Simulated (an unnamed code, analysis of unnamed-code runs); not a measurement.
# Charge state +1 of V_O (F centre) in Li2O (Fm-3m), part 2 of 2

How does the lattice of Li2O (Fm-3m) respond to V_O (F centre) at charge +1, and which states lie at the filling edge? The model is a cell of 96 host atoms with 1 O taken out.

unnamed code; plane-wave PAW DFT, LDA; relaxation and single points of a defect supercell at fixed charge in a uniform background.

So far: The starting structure; Relaxation, LDA.

## 3. Single point on the relaxed structure

Level of this step: plane-wave PAW DFT, LDA; single point of a charged defect supercell on the structure relaxed with LDA (unnamed code).

This run also reports how far each state near the gap is spread, and the spin density at the nuclei.

Contents of qp1_M1.point/input.yaml:

```yaml
crystal:
  checkpoint: "../qp1_M1.relax_smeared.run"
  host: checkpoint
total_charge: 1
basis:
  ecutwfc: 420
  xc_grid: 2
hamiltonian:
  xc: lda
kpoints:
  mp_grid: { grid: [1, 1, 1] }
magnetization:
  spin_polarized: true
  initial_magnetization: 1
  spin_locking: { lock_magnetization: hard }
scf:
  occupations: { method: fermi_dirac, width: 0.01 }
  max_iter: 80
output:
  forces: true
  eigenvalues: true
  charged_corrections:
    epsilon: 2.93
    static_epsilon: 6.74
    defect_position: [0.5, 0.5, 0.5]
  eigenstates: { localisation: true }
  populations: true
  efg: {}
  band_densities: [{ bands: [v1, v1] }, { bands: [c1, c1] }]
  write_density: true
  write_potential: true
  volumetric_format: npy
checkpoint:
  write: "../qp1_M1.point.run"
  compress: false
  write_wavefunctions: false
  write_every: 100000
```

Started as:

```console
dft run input.yaml --threads 4 --pin off --max-ram 7536MiB --backend cpu --events-out ev --progress --plain --runs-dir out
```

Numbers of over 12 decimals in the logs are rounded to 6 here.

Output:

```text
[...]
Warning: at least one further symmetry operation maps every atom of the structure, as the run holds it, onto an atom to within 3.60e-5 (fractional), and is not used: no operation is sought that the atoms, as the run holds them, miss by more than 2.00e-5, [...]
crystal.checkpoint: the structure is that of <dir>, a `relax` run, at its step 5: its result, under lda at a charge of 1 e; 95 atoms read, 0 with a starting moment; no density is read with it (checkpoint.read); crystal.structure_sha256 for this input is
[...]
Crystal: 95 atoms, lattice volume = 726.043 Å³
Basis set: ecut = 420 eV, 14147 PW (Γ), exchange–correlation on 128×128×128 points (8 copies of the dense FFT grid, shifted against one another)
Bands: 284, of which v1, the nominal top of the filled ones, is band 189 counted from 1 (188 counted from 0)
Symmetry: 1 space group operations
[...]
k-points: 1
[...]
Starting moments: Σ|m| = 1 μB on 95 of 95 sites
[...]
SCF iter   1: F=—  HF=-30228.499026 eV  |F-HF|=—  |Δ(HF+E_count)|=         —  Δρ=2.44e-2 (↑2.19e-2 ↓2.44e-2)  dr2=1.28e1  dr2_m=5.78e-2  M=1.000 μB ∫|m|=1.009 μB  β_m=0.30  ethr=3.10e-3  ⟨swp⟩=5.0  Hψ=2140  notcnv=0  defer=89
[...]
SCF iter  10: F=-30227.484402 eV  HF=-30227.484402 eV  |F-HF|=6.18e-11  |Δ(HF+E_count)|=   5.06e-8  Δρ=4.17e-7 (↑3.67e-7 ↓4.17e-7)  dr2=5.25e-9  dr2_m=8.62e-11  M=1.000 μB ∫|m|=1.014 μB  ethr=2.65e-11  ⟨swp⟩=23.0  Hψ=4977  notcnv=0
SCF 1 converged in 10 iterations: F = -30227.484402 eV  dr2 = 5.25e-9
[...]
SCF converged after 10 iterations
[...]
Magnetization: 1.0000 μB (189.0000 up, 188.0000 down)
Absolute magnetization: 1.0150 μB (∫|ρ↑−ρ↓|, with the PAW one-centre terms)
[...]
Per-site moments (μB) at R_I (Å): [(0.000280891, 0.801797), (0.000280994, 0.801763), (0.000280861, 0.801784), [... 92 left out ...]
Free energy (F): -30227.484402 eV
[...]
Internal energy: -30227.484402 eV  (E = F + TS)
E sigma→0 (E₀):  -30227.484402 eV
Fermi energy:    5.422377 (↑ 6.508995, ↓ 4.471593) eV
[...]
--- Forces (eV/Å), atoms counted from 1 ---
  atom   1  Li    -0.00020411    -0.00007214     0.00004052
  atom   2  Li    -0.00013806    -0.00016926    -0.00016062
  [... 1 atom left out ...]
  atom   4  Li     0.00067286     0.00021528     0.00043134
  [... 15 atoms left out ...]
  atom  20  Li     0.00023135     0.00009037    -0.00022256
  [... 10 atoms left out ...]
  atom  31  Li     0.00066270    -0.00080294     0.00064290
  [... 7 atoms left out ...]
  atom  39  Li     0.00028973    -0.00037390    -0.00005223
  [... 7 atoms left out ...]
  atom  47  O      0.00008516     0.00011650    -0.00006648
  atom  48  O      0.00012938    -0.00007664     0.00014827
  [... 5 atoms left out ...]
  atom  54  Li    -0.00051972     0.00043359     0.00049880
  [... 7 atoms left out ...]
  atom  62  Li    -0.00059220     0.00055516    -0.00074804
  [... 10 atoms left out ...]
  atom  73  Li    -0.00002615    -0.00035140    -0.00015975
  [... 15 atoms left out ...]
  atom  89  Li    -0.00031062    -0.00029032    -0.00053441
  [... 6 atoms left out ...]
  max |Σ_I F_I| component: 4.96e-6 eV/Å
--- PAW observables at the nuclei: V_zz in 10²¹ V/m², potentials from the cell's mean, atoms counted from 1 ---
  [... 6 lines on atoms farther from the defect left out ...]
  atom   4  Li V_zz =    +0.339635   η = 0.0004   by run symmetry: allowed
            electrostatic potential = -166.146795 V   contact ρ = 91.629660 e/Å³   contact ρ_s (e/Å³): all electrons +0.064256, valence +0.062216
  [... 30 lines on atoms farther from the defect left out ...]
  atom  20  Li V_zz =    +0.339514   η = 0.0002   by run symmetry: allowed
[...]
atom  31  Li V_zz =    +0.339762   η = 0.0001   by run symmetry: allowed
[...]
atom  39  Li V_zz =    +0.339526   η = 0.0006   by run symmetry: allowed
[...]
atom  47  O  V_zz =    +0.213813   η = 0.5863   by run symmetry: allowed
[...]
atom  48  O  V_zz =    +0.212191   η = 0.5848   by run symmetry: allowed
[...]
atom  54  Li V_zz =    +0.339691   η = 0.0003   by run symmetry: allowed
[...]
atom  62  Li V_zz =    +0.339753   η = 0.0003   by run symmetry: allowed
[...]
atom  73  Li V_zz =    +0.339467   η = 0.0003   by run symmetry: allowed
[...]
atom  89  Li V_zz =    +0.339631   η = 0.0007   by run symmetry: allowed
[...]
--- Charged-cell corrections in eV (Makov–Payne, q = +1.000 e, ε = 2.930 of the electrons, 6.740 with the ions) ---
[...]
E_corr1          = +0.775720  (monopole, q²α_M/2εL)
  F Makov-Payne    = n/a  (the rows are of the electrons' constant alone; dft place-levels tells what screens the charge)
[...]
--- Band table (eV) ---
[...]
--- Löwdin populations: 95 sites ---
  site symbol       q [e]    m [muB]
     0     Li      2.2707     0.0001
     1     Li      2.2707     0.0001
  [... 1 atom left out ...]
     3     Li      2.3098     0.0678
  [... 15 atoms left out ...]
    19     Li      2.3098     0.0679
  [... 10 atoms left out ...]
    30     Li      2.3097     0.0677
  [... 7 atoms left out ...]
    38     Li      2.3098     0.0679
  [... 7 atoms left out ...]
    46      O      7.2762     0.0129
    47      O      7.2762     0.0129
  [... 5 atoms left out ...]
    53     Li      2.3097     0.0678
  [... 7 atoms left out ...]
    61     Li      2.3097     0.0678
  [... 10 atoms left out ...]
    72     Li      2.3098     0.0679
  [... 15 atoms left out ...]
    88     Li      2.3097     0.0678
  [... 6 atoms left out ...]
  spilling = 0.015497 (of n_electrons = 377.000000)
--- Band densities, each state counted as filled ---
  window                                       electrons  max residual (eV)  cut levels
  bands: [v1, v1]                    1.000000 + 1.000000             7.1e-5           0
  bands: [c1, c1]                    1.000000 + 1.000000             1.8e-4           2
```

Elapsed: 17 s, on 4 threads of AMD EPYC 9B14 (Zen 4), shared host; peak memory 1.4 GiB.

Reading the cycles: dr2 is the Hartree energy of the density residual (eV), the measure of convergence; HF is the Harris–Foulkes estimate of the energy, which meets the free energy F at convergence.

States next to the filling edge at the first k-point, on the run's own zero (eigenstates.tsv). The participation number counts the atoms that a state is spread over, of 95; bands count from 0.

```csv
spin,band,energy (eV),occupation,participation,largest share on,share
down,182,2.631,1.00,13.9,O9,0.20
down,183,2.631,1.00,13.0,O9,0.20
down,184,2.631,1.00,13.9,O9,0.20
down,185,3.029,1.00,37.5,O11,0.04
down,186,3.029,1.00,37.6,O10,0.04
down,187,3.029,1.00,37.5,O23,0.04
down,188,5.903,0.00,14.0,Li4,0.09
down,189,8.119,0.00,86.2,Li6,0.01
down,190,8.119,0.00,86.2,Li8,0.01
down,191,8.200,0.00,84.8,Li4,0.02
down,192,9.163,0.00,75.4,O9,0.02
up,183,2.631,1.00,13.0,O9,0.20
up,184,2.631,1.00,13.9,O9,0.20
up,185,3.024,1.00,37.4,O11,0.04
up,186,3.024,1.00,37.5,O10,0.04
up,187,3.024,1.00,37.3,O23,0.04
up,188,4.942,1.00,14.0,Li4,0.09
up,189,8.083,0.00,86.5,Li6,0.01
up,190,8.083,0.00,86.5,Li8,0.01
up,191,8.156,0.00,85.7,Li4,0.02
up,192,8.874,0.00,22.7,Li31,0.11
up,193,8.875,0.00,23.4,Li4,0.09
```

Under LDA at the zone centre alone, the highest filled state is spin up, spread over 14 of 95 atoms, and the lowest empty one, 0.96 eV above it, is spin down, spread over 14 of 95 atoms.

Valence electrons by atom (Löwdin), nearest atoms first, with the excess over far atoms of the same element, which can also hold differences between inequivalent host sites (the log counts sites from 0):

```csv
atom,distance from the centre (Å),electrons,excess
Li39,2.11,2.310,0.039
Li31,2.11,2.310,0.039
Li20,2.11,2.310,0.039
Li4,2.11,2.310,0.039
Li73,2.12,2.310,0.039
Li89,2.12,2.310,0.039
Li62,2.12,2.310,0.039
Li54,2.12,2.310,0.039
```

The atoms' spheres hold 0.20 of the 1 μB, none over 0.02 μB.

Contact couplings A = (2/3) μ0 ge μB gN μN ρs / (2S h), for each element's most abundant magnetic isotope:

```csv
atom,isotope,distance from the centre (Å),contact spin density (e/Å³),A (MHz)
Li73,7Li,2.12,0.0644,16.6
Li20,7Li,2.11,0.0643,16.6
Li39,7Li,2.11,0.0643,16.6
Li89,7Li,2.12,0.0643,16.5
Li4,7Li,2.11,0.0643,16.5
Li54,7Li,2.12,0.0642,16.5
Li31,7Li,2.11,0.0642,16.5
Li62,7Li,2.12,0.0642,16.5
O45,17O,4.49,0.0448,-4.0
O81,17O,4.49,0.0448,-4.0
```

Spin density in the ac plane at fractional y = 0.500, through the centre, with atoms of O within 0.45 Å of it.

Ten even steps from '_' (0.000 e/Å³) to '@' (0.069 e/Å³), each cell a mean:
```
__________________________________________________
__________________________________________________
__________________________________________________
__________________________________________________
__________..__________________________..__________
__________......____________________....__________
____________..::______......________::____________
____________________..::::::::..__________________
__________________..--========::..________________
________________..--++**####**==::..______________
______________..::==**%%@@@@##++--..______________
______________..::++##@@@@@@%%**==::______________
______________..::==##%%@@@@%%**--::______________
________________::==**##%%%%##++--..______________
________________..::==++**++++--..________________
__________________..::------::..__________________
____________....______........______..____________
____________..::____________________::____________
__________....________________________..__________
__________________________________________________
__________________________________________________
__________________________________________________
__________________________________________________
__________________________________________________
```
Columns run along a (9.0 Å), rows up along c (9.0 Å). Atoms in or near the plane, at fractional coordinates: O at (0.00, 0.00), O at (0.25, 0.25), O at (0.00, 0.50), O at (0.25, 0.75), O at (0.50, 0.00), O at (0.75, 0.25), O at (0.75, 0.75).

Electrostatic potential energy in the ac plane at fractional y = 0.500, through the centre, with atoms of O within 0.45 Å of it. With pseudopotentials it is smooth inside the atoms' cores, unlike the true potential.

Values in eV, 13 rows by 16 columns, each cell a mean:
```
-21   3   7   7   7   7   6 -13 -20   2   7   7   7   7   6 -13
  7   6   5   7   7   6   5   7   7   6   5   7   7   6   5   7
  7   7   6 -14 -22   2   7   7   7   7   7 -15 -22   2   7   7
  7   7   6 -21 -31  -1   7   7   7   7   6 -23 -30   0   7   7
  7   6   6   6   5   6   6   6   7   6   6   6   5   6   5   7
-12   4   6   7   7   6   6   7   8   7   6   7   7   7   6  -6
-34  -2   8   8   8   7   7   8   8   7   7   7   8   7   6 -26
 -1   6   6   7   8   6   6   7   7   6   6   7   7   6   6   2
  7   6   6   1  -3   6   6   7   7   6   6   1  -2   6   6   7
  7   7   6 -26 -35  -3   8   7   8   8   6 -28 -34  -2   7   7
  7   6   6  -4 -10   5   6   7   7   6   6  -5  -9   5   6   7
  5   6   6   7   7   6   5   5   4   6   5   7   7   6   6   6
-30  -1   7   7   7   7   6 -22 -30  -1   7   7   7   7   6 -22
```
Columns run along a (9.0 Å; values clipped at the 3rd and 97th percentile), rows up along c (9.0 Å). Atoms in or near the plane, at fractional coordinates: O at (0.00, 0.00), O at (0.25, 0.25), O at (0.00, 0.50), O at (0.25, 0.75), O at (0.50, 0.00), O at (0.75, 0.25), O at (0.75, 0.75).

Valence density in the ac plane at fractional y = 0.500, through the centre, with atoms of O within 0.45 Å of it. It is the smooth field of the valence electrons, not physical close to the nuclei.

Ten steps, logarithmic in the rise over the least value, from '0' (0.0 e/Å³) to '9' (6.7 e/Å³), each cell a mean:
```
9852000002479963100001368
6531000001356642100001246
3321122211233321112211123
1111345431111111235532111
0012478752100001368863100
0013589963100002479974200
0012589863100002479974200
0012366642000001356653100
2211233321000000123321112
5421111110000000011111234
8742000000001000000001357
9852100000011100000001369
9852000000001100000001368
6531000000000000000001246
3321122211000000112211123
1111345431000001235532111
0012478752100001368863100
0013599963100002479974200
0012589863100002479974200
0012356642100001356653100
2211233321122211123321112
5421111111245532111111234
8742000002468753100001357
9852100002589973100001369
```
Columns run along a (9.0 Å), rows up along c (9.0 Å). Atoms in or near the plane, at fractional coordinates: O at (0.00, 0.00), O at (0.25, 0.25), O at (0.00, 0.50), O at (0.25, 0.75), O at (0.50, 0.00), O at (0.75, 0.25), O at (0.75, 0.75).

From the caveats of place-levels on the LDA run of this state at the zone centre alone, each cut to its opening words:

- charge +1 (1 μB): its only k-point is the zone centre, where a defect's energies can be off by tenths of an eV or more

## 4. Summary of results

```
charge                                                                 : +1
total moment                                                           : 1.00 μB, locked in the input
energy gained in the first finished relaxation of this state as set up : 1.70 eV, from the randomly displaced start
largest displacement from the ideal sites                              : 0.17 Å
atoms nearest to the centre                                            : Li 2.11, Li 2.11, Li 2.11, Li 2.11, Li 2.12, Li 2.12, Li 2.12, Li 2.12 Å
highest filled state at the first k-point                              : spin up, spread over 14 of 95 atoms
lowest empty state at the first k-point                                : 0.96 eV above it, spin down, spread over 14 of 95 atoms
largest contact hyperfine coupling                                     : 16.6 MHz (7Li, Li73)
```

In words: At charge +1 the cell relaxes by 1.70 eV from its start (a figure that depends in part on that start) in its first finished relaxation; after the last one (LDA) atoms stand up to 0.17 Å from the ideal sites; at the first k-point the highest filled state is spread over 14 of 95 atoms and the lowest empty one lies 0.96 eV above it. place-levels (LDA) holds charge +1 at 1 μB. The energy fell by 1.703 eV from the randomly displaced start; against the sites as typed, Li31 ends farthest off, by 0.17 Å, once the mean shift is taken out. Against a neutral run at the same places, place-levels reads the difference in charge as narrow (1.20 Å where it is widest against the cell, wide from 1.56 Å); the carrier so read can be that of either run. Keep in mind: sampling at the zone centre alone can move energies of charged and open-shell states by tenths of an eV or more in cells of this size; the images are only 9.0 Å apart; LDA makes the gap too small and tends to spread out bound carriers.

[Logs are printed without paths, hosts, clocks, repeated set-up lines and the standing remarks that a program may print on its own settings, such as how far it seeks lower states.]

[Hosts, paths, dates, database ids (printed as entryN), source tags and the programs' standing remarks are cut or masked in the printed files.]

[A defect's name tells the site on which it was built; relaxed atoms can leave that site.]

[For some hosts the program warned that the k-mesh of the response run may be too coarse for force constants and the static dielectric constant; such warnings are not shown here.]
